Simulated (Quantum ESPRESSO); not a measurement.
# TiC: heat capacity C_V against temperature, fitted and tested on a withheld row

The database entry behind the starting cell differs from later determinations by our own check (0.1 to 0.3 % short, probably kX units), so it need not match the best structure at ambient conditions.

System: TiC, 1 Ti and 1 C in the cell, space group Fm-3m. Cell as run: a = 3.064, b = 3.064, c = 3.064 Å, angles 60.0, 60.0, 60.0°, 2 atoms. From the study “TiC (Fm-3m): phonons by linear response”.

Method: DFT PBE, scalar-relativistic, plane waves, GBRV ultrasoft pseudopotentials (Quantum ESPRESSO 7.5). Settings shared by all rows: cutoff 45 Ry, 15×15×15 k-mesh, Marzari-Vanderbilt occupations, smearing width 0.02 Ry, 3×3×3 q-mesh, acoustic sum rule “crystal”, DOS mesh 18×18×18. These are harmonic frequencies at zero temperature: anharmonic shifts and linewidths and thermal expansion are left out.

Harmonic thermodynamic functions per atom, summed over the density of states scaled to three modes an atom; melting is ignored.

Computed values, one withheld:

```tsv
temperature (K)	heat capacity C_V (J/mol-atom/K)
0	0.00
50	0.55
100	3.98
200	12.13
300	17.28
400	20.05
500	21.61
600	22.54
700	?
800	23.54
900	23.83
1000	24.03
```

Q: Choose a law, fit it, and give the withheld heat capacity C_V (temperature = 700 K).

**Law.** At high temperature the harmonic heat capacity approaches 3R as C_V = 3R (1 − Θ²/20T²), a straight line in 1/T², with Θ the second-moment Debye temperature. Only rows above 0.85 × 3R are used. In symbols, C_V = c0 + c1 (10⁴/T²), with heat capacity C_V in J/mol-atom/K.

**Fit.** Least squares on 5 rows: the means are 0.0211498 for 10⁴/T² and 23.11 for the value; the sums about the means are Sxx = 6.3161e-4 and Sxy = -0.0510256. So c1 = Sxy/Sxx = -80.7864 and c0 = 23.11 − c1 × 0.0211498 = 24.8186.

```tsv
temperature (K)	10⁴/T²	computed	fit	computed − fit
500	0.04	21.61	21.587	0.023
600	0.027778	22.54	22.575	-0.035
800	0.015625	23.54	23.556	-0.016
900	0.012346	23.83	23.821	0.009
1000	0.01	24.03	24.011	0.019
```

The intercept, 24.82, stands against 3R = 24.94 J/(mol K). From the slope, Θ = √(−20 × 10⁴ c1 / c0) = 807 K. The 1/T⁴ term that the line leaves out flattens the slope, so this Θ is somewhat low.

**Prediction.** At temperature = 700 K, 10⁴/T² = 0.020408, so the law predicts 23.170 J/mol-atom/K. The computed value is 23.14 J/mol-atom/K, 0.030 below the prediction (0.1 % of it). The row lies between fitted rows, so this is an interpolation. The miss is 1.4 times the rms residual of the fit, 0.022.

Wall times in the study that this comes from, which may hold more runs than are used here (PBE, TiC, 2 atoms, k-mesh 15×15×15, cutoff 45 Ry, q-mesh 3×3×3), on shared hosts:

| program | run | hardware | wall time |
| --- | --- | --- | --- |
| Quantum ESPRESSO's ph.x | phonons by linear response | 8 MPI ranks of Arm Neoverse N1 | 18 min |
| Quantum ESPRESSO's matdyn.x | phonon density of states, Eliashberg function | 1 thread of Arm Neoverse N1 | 93 s |

Each time is that of one step. Some steps read the files of earlier runs, which need not all be listed here.

[Host names and launcher messages were left out of these logs when they were recorded.]

[Logs are printed without paths, hosts, clocks, repeated set-up lines and the standing remarks that a program may print on its own settings, such as how far it seeks lower states.]

[Hosts, paths, dates, database ids (printed as entryN), source tags and the programs' standing remarks are cut or masked in the printed files.]
